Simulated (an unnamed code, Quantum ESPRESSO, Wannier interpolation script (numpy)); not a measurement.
# NbTe2: spin Hall conductivity from Wannier functions, part 2 of 2

Aim: the intrinsic spin Hall conductivity of NbTe2 and its change with filling.

unnamed code; PBE, plane waves, spinors with spin–orbit coupling; Wannier interpolation.

So far. Step 2 (SCF on spinors): The moments are lost. Step 3 (The Wannier set): The run wrote the overlaps, projections and energies for the next step.

### 4. Sums over the zone

Level of this step: Wannier interpolation of PBE plane-wave DFT on spinors with spin-orbit coupling, norm-conserving fully relativistic potentials; rigid bands, intrinsic parts; majority spin along the axis (Wannier interpolation script (numpy)).

The spin Berry curvature peaks sharply where spin–orbit coupling splits states near the Fermi energy, so the sum is repeated on finer meshes, and a temperature smooths the occupation step.

A script picks the subspace from the projections, lowers the spread by a short descent, and takes spin and orbital operators from the orthonormalised projections. Pairs of states closer than 0.02 eV are damped in the spin and orbital sums (the key broadening serves the optics alone). Meshes are rounded to multiples of the Wannier mesh, and the results are averaged over the point group, which imposes its zeros and equalities. The tops of the windows are set anew from the energies on the Wannier mesh. Vectors are given as (σ_yz, σ_zx, σ_xy). The axis is that of the majority spin, which the programs print as a positive magnetization (up less down electrons); the magnetic moment of electrons points against their spin, so papers that count along it give the other sign.

The input, berry.in:

```
seed = w
model = projections
fermi_energy = 10.97589
temperature = 300
threads = 4
electrons = 17
meshes = 24 24 18  56 56 42  84 84 63
reduce_mesh = true
outer_window = -1.7 22.04
frozen_window = -1.7 13.98
subspace_iterations = 15
spread_steps = 150
start = atomic
broadening = 0.05
bands_file = bands.tsv
path = 0 0 0  0.5 -0 0  0.33333333 0.33333333 0  0 0 0  0 0 0.5  0.5 -0 0.5
check_window = 1.5
```

Run with:

```sh
$ python berry.py berry.in
```

The program printed:

```text
Wannier interpolation of Berry-phase quantities

 bands 74, functions 28, k-points 48 (4 4 3), neighbours 8
 states in the outer window: 38 to 44; frozen: 22 to 24
 subspace: Omega_I = 46.4007 A^2 after 15 iterations; least singular value of the projections 2.95e-01; spread descent 129 steps; share on the trial orbitals 0.9855
 total spread 55.5450 A^2
   n      centre (A)                     spread (A^2)
   1    0.0000    0.0000    0.0000     4.2986
   2    0.0000    0.0000    0.0000     4.2986
   3    0.0000    0.0000    0.0000     1.8364
   4    0.0000    0.0000    0.0000     1.8364
   5    0.0000    0.0000    0.0000     1.6970
   6    0.0000    0.0000    0.0000     1.6970
[...]
sums are averaged over 24 operations of the point group (12 with time reversal)
 Fermi level of the model for 17 electrons at 300 K: 10.9508 eV (-25 meV from the typed one)

 bands on the path within 1.5 eV of the Fermi level: miss against the run's own, r.m.s. 15.3 meV, largest 58 meV (1218 levels)
 model ready after 10 s

 anomalous Hall conductivity at the Fermi level (S/cm)
   mesh            T = 0: yz          zx          xy    |  T: yz          zx          xy       seconds   points summed
   24   24   18          0.0         0.0         0.0  |         0.0         0.0         0.0       4.5     10368
   56   56   42          0.0         0.0         0.0  |         0.0         0.0         0.0       6.1     13824
   84   84   63          0.0         0.0         0.0  |         0.0         0.0         0.0      18.5     43104
 mesh 24 24 18: spin Hall z:xy x:yz y:zx    -109.8    -126.7    -120.9; orbital    -164.3     500.1    1433.5; Nernst   0.000   0.000   0.000
 mesh 56 56 42: spin Hall z:xy x:yz y:zx    -100.5    -126.3    -120.1; orbital    -170.7     498.9    1436.9; Nernst   0.000   0.000   0.000
 mesh 84 84 63: spin Hall z:xy x:yz y:zx     -99.3    -126.3    -120.1; orbital    -170.9     498.8    1437.5; Nernst   0.000   0.000   0.000
 largest part removed by the averaging on the shifted mesh 24 24 18 (noise of model and mesh): ahc 0, shc 47, ohc 31

 at the Fermi level, T = 300 K: states below 17.000, density of states 2.225 /eV a cell
[...]
plasma energies xx yy zz (eV):    3.935    3.935    2.284
[...]
spin Hall conductivity ((hbar/e) S/cm); rows current, columns field
   x       -30.7        0.0        0.0
             0.0       30.7     -126.3
             0.0      120.1        0.0
   y         0.0       30.7      126.3
            30.7        0.0        0.0
          -120.1        0.0        0.0
   z         0.0      -99.3        0.0
            99.3        0.0        0.0
             0.0        0.0        0.0
 orbital (atom-centred) Hall conductivity ((hbar/e) S/cm); rows current, columns field
   x      -602.9        0.0        0.0
             0.0      602.9      498.8
             0.0    -1437.5        0.0
   y         0.0      602.9     -498.8
           602.9        0.0        0.0
          1437.5        0.0        0.0
   z         0.0     -170.9        0.0
           170.9        0.0        0.0
             0.0        0.0        0.0
[...]
done after 39 s
```

Run time: 40 s. Hardware: 4 threads of Arm Neoverse V1, shared host; peak memory 0.22 GiB.

Counting electrons on the dense mesh moves the Fermi energy by -25 meV from the typed one; the mesh and smearing of the self-consistent run and the miss of the model all enter. All sums of the script use the moved value.

The model follows the run's bands within 1.5 eV of the Fermi energy to 15 meV r.m.s. and 58 meV at worst, inside the 50 and 400 meV that were set as limits.

Wannier model against the run's bands. The electronic bands at the labelled points (eV, zero at the Fermi level of the self-consistent run; # counts the bands kept):

```tsv
point	#9	#10	#11	#12	#13	#14	#15	#16
Γ	-0.48	-0.48	-0.02	-0.02	-0.02	-0.02	0.69	0.69
0.47 of the way	-1.11	-1.11	-0.73	-0.73	-0.53	-0.53	0.83	0.83
M	-2.44	-2.44	-0.89	-0.89	-0.78	-0.78	1.32	1.32
0.47 of the way	-2.62	-2.62	-2.16	-2.16	0.30	0.30	1.34	1.34
K	-2.65	-2.65	-2.57	-2.57	1.09	1.09	1.18	1.18
0.53 of the way	-1.99	-1.99	-0.96	-0.96	-0.15	-0.15	1.07	1.07
Γ	-0.48	-0.48	-0.02	-0.02	-0.02	-0.02	0.69	0.69
0.47 of the way	-0.06	-0.06	-0.02	-0.02	0.13	0.13	0.59	0.59
A	-0.05	-0.05	-0.02	-0.02	0.41	0.41	0.41	0.41
0.47 of the way	-1.83	-1.83	-0.83	-0.83	-0.27	-0.27	1.37	1.37
L	-1.61	-1.61	-1.14	-1.14	-0.59	-0.59	1.32	1.32
```

The same for DFT:

```tsv
point	#9	#10	#11	#12	#13	#14	#15	#16
Γ	-0.48	-0.48	-0.02	-0.02	-0.02	-0.02	0.69	0.69
M	-2.44	-2.44	-0.89	-0.89	-0.78	-0.78	1.32	1.32
K	-2.69	-2.69	-2.56	-2.56	1.04	1.04	1.22	1.22
Γ	-0.48	-0.48	-0.02	-0.02	-0.02	-0.02	0.69	0.69
A	-0.05	-0.05	-0.02	-0.02	0.41	0.41	0.42	0.42
L	-1.62	-1.62	-1.14	-1.14	-0.57	-0.57	1.32	1.32
```

On the meshes from coarse to fine the spin Hall component z:xy at 300 K reads -110, -100 and -99 (hbar/e) S/cm. The last step changes it by about 1 %.

T = 300 K, mesh [84, 84, 63]. Spin Hall conductivity against shift of the Fermi energy, zero at the neutral filling; values in (hbar/e) S/cm:

```tsv
shift of the Fermi energy (eV)	z:xy	x:yz	y:zx
-1.50	-264	-112	-59.8
-1.40	-215	-111	-67.9
-1.30	-169	-105	-69.4
-1.20	-134	-106	-77.2
-1.10	-118	-125	-103
-1.00	-141	-189	-174
-0.90	-257	-395	-388
-0.80	-519	-728	-726
-0.65	-455	-456	-438
-0.55	-251	-305	-270
-0.45	-170	-265	-208
-0.35	-162	-240	-160
-0.25	-202	-213	-153
-0.15	-232	-204	-163
-0.05	-193	-156	-138
0.00	-99.3	-126	-120
0.05	-45.5	-102	-101
0.15	-25	-59.1	-62.5
0.25	-29.3	-19.6	-29.2
0.35	-81.3	6.6	-9
0.45	-176	27.6	19
0.55	-285	29	45.1
0.65	-306	-11.1	20
0.80	-215	-40.3	-14.8
0.90	-140	-10.8	-13.4
1.00	-122	13.6	-14.4
1.10	-135	17.1	-32.8
1.20	-113	19.7	-20.8
1.30	3	50	72.8
1.40	-91.3	101	161
1.50	-92.3	73.1	120
```

Lorentzian half width 0.05 eV; sound only where both levels lie in the frozen window. Table of interband conductivity by photon energy:

```tsv
photon energy (eV)	Re xx = Re yy (S/cm)	Re zz (S/cm)
0.0000	306	109
0.2500	622	221
0.5000	1676	170
0.7500	1820	246
1.0000	2443	971
1.2500	3098	911
1.5000	3809	951
1.7500	3380	1082
2.0000	2958	1319
2.2500	3168	1465
2.5000	3008	1834
2.7500	3488	2742
3.0000	3979	3603
3.2500	4214	5239
3.5000	5668	8350
3.7500	6269	7480
4.0000	5723	6793
4.2500	5133	6081
4.5000	6101	6781
4.7500	6662	6296
5.0000	5820	5630
5.2500	4978	4514
5.5000	4897	4147
5.7500	4479	4769
6.0000	3528	4608
```

### 5. A check by hand

The volume an atom is 28.56 Å³, and its cube root, d = 3.06 Å, serves as a length scale. One conductance quantum over that length gives (e²/h)/d = 3.874×10⁻⁵ S / 3.06×10⁻⁸ cm = 1266 S/cm. The computed -99 (ħ/e) × S/cm is -0.08 of that. For a sample with a resistivity of 50 μΩ cm (σ = 2×10⁴ S/cm, a value assumed for the example) the spin Hall angle, θ = (2e/ħ) σ_s/σ, would be 2 × -99/20000 = -0.99 %; authors who leave out the factor 2 quote half of that.

### 6. What came out

```
state                                                     : non-magnetic
spin Hall conductivity z:xy (spin:current,field) at 300 K : -99 (hbar/e) S/cm
Wannier functions                                         : 28, miss along the path 15 meV r.m.s. near the Fermi energy
```

**Reading.** The spin Hall conductivity z:xy is -99 (hbar/e) S/cm, a small value. Within ±1.0 eV this spin Hall component is largest in size, about -578, with the Fermi energy shifted by -0.75 eV; away from zero shift the mesh wasn't checked. Only the intrinsic part is computed; wherever there are carriers, scattering adds side-jump and skew parts of either sign. The typed moments were lost or fell under 0.15 μB, so the values are those of a state taken as non-magnetic. The cell comes from a database of computed structures and need not be a phase that has been made.

[Logs and program files are shortened in this print: banners, set-up blocks, solver, clock and traceback lines can be left out without a mark of their own.]

[Logs are printed without paths, hosts, clocks, repeated set-up lines and the standing remarks that a program may print on its own settings, such as how far it seeks lower states.]

[Hosts, paths, dates, database ids (printed as entryN), source tags and the programs' standing remarks are cut or masked in the printed files.]

[Where a cell is said to come from a database of computed structures, the database is the Materials Project.]

[Lattice constants of own cells that a recipe calls measured were typed without a cited source.]

[This study's Quantum ESPRESSO runs used version 7.5.]
